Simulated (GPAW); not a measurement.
# A resonance of the Ti K edge of Ti2O (P-3m1) against bond length

The cell was scaled uniformly, with the atoms at fixed fractional places, and the Ti K spectrum of atom 1 (3 O at 2.14 Å (pyramidal, site symmetry 3m) at V × 1) was computed each time (GPAW, LDA, excited-electron core hole (neutral cell), 12-atom cell with 5.5 Å between holes, 4×4×4 k points, dipole transitions, Gaussian full width 0.94 eV up to 4 eV, rising linearly to 3.5 eV at 25 eV). One of the maxima over 12 eV that can be followed through the series is drawn at random; its energy counts from each run's own zero, the lowest empty level, and is refined by a parabola through three grid points.

| volume | nearest distance R (Å) | maximum (eV) |
| --- | --- | --- |
| V × 0.94 | 2.093 | 14.18 |
| V × 1 | 2.137 | 13.46 |
| V × 1.06 | 2.179 | 12.86 |
| V × 1.09 | 2.199 | ? |

Question: A scattering resonance should follow E = a + b/R². Fit this to the given rows and predict the maximum at V × 1.09.

With x = 1/R²: 0.22828, 0.21897 and 0.21061 Å⁻², mean 0.21929; the mean of E is 13.500 eV. Σ(x − x̄)(E − Ē) = 0.01168 and Σ(x − x̄)² = 0.0001563, so b = 74.8 eV Å² and a = 13.500 − 74.8 × 0.21929 = -2.89 eV. The line passes the given rows within 0.02 eV. At R = 2.199 Å, x = 0.20680 and E = 12.57 eV. The run gives 12.58 eV: the extrapolation misses by -0.01 eV, against a total move of 1.60 eV over the series. The offset a shouldn't be read as the rule's energy origin: the zero itself moves with volume. Over so small a range of R any smooth trend fits this form. The unit cell's mesh shows no gap over 0.35 eV. That is right for a metallic compound; for a small-gap or correlated insulator it would be the fault of the functional or of the assumed magnetic order, and the hole would be screened too well. Quadrupole 1s→3d transitions, which feed the pre-edge, are not in the dipole spectrum.

Measured cost of this study's runs, whether or not they are used above (GPAW, LDA, Ti2O, cutoff 500 eV), all on 2 MPI ranks of Arm Neoverse V1, shared host:

| run | atoms | k-mesh | spectrum's k-mesh | empty bands | core hole | wall time |
| --- | --- | --- | --- | --- | --- | --- |
| SCF | 3 | 10×10×5 | – | – | – | 33 s |
| core-level spectrum | 12 | 4×4×4 | 4×4×4 | 126 | XCH | 6.4 min |
| core-level spectrum | 12 | 4×4×4 | 4×4×4 | 121 | XCH | 7.2 min |
| core-level spectrum | 12 | 4×4×4 | 4×4×4 | 131 | XCH | 7.3 min |
| core-level spectrum | 12 | 4×4×4 | 4×4×4 | 133 | XCH | 7.3 min |

[Hosts, paths, dates, database ids (printed as entryN), source tags and the programs' standing remarks are cut or masked in the printed files.]

[Lists of maxima count a maximum above −3 eV only where it reaches 4 % of the highest in the window and stands out from its surroundings by 2 % of it (1.5 % where it reaches 55 %); shoulders and weaker maxima are passed over, and of the rest the first, up to two pre-edge ones and the few strongest are named.]
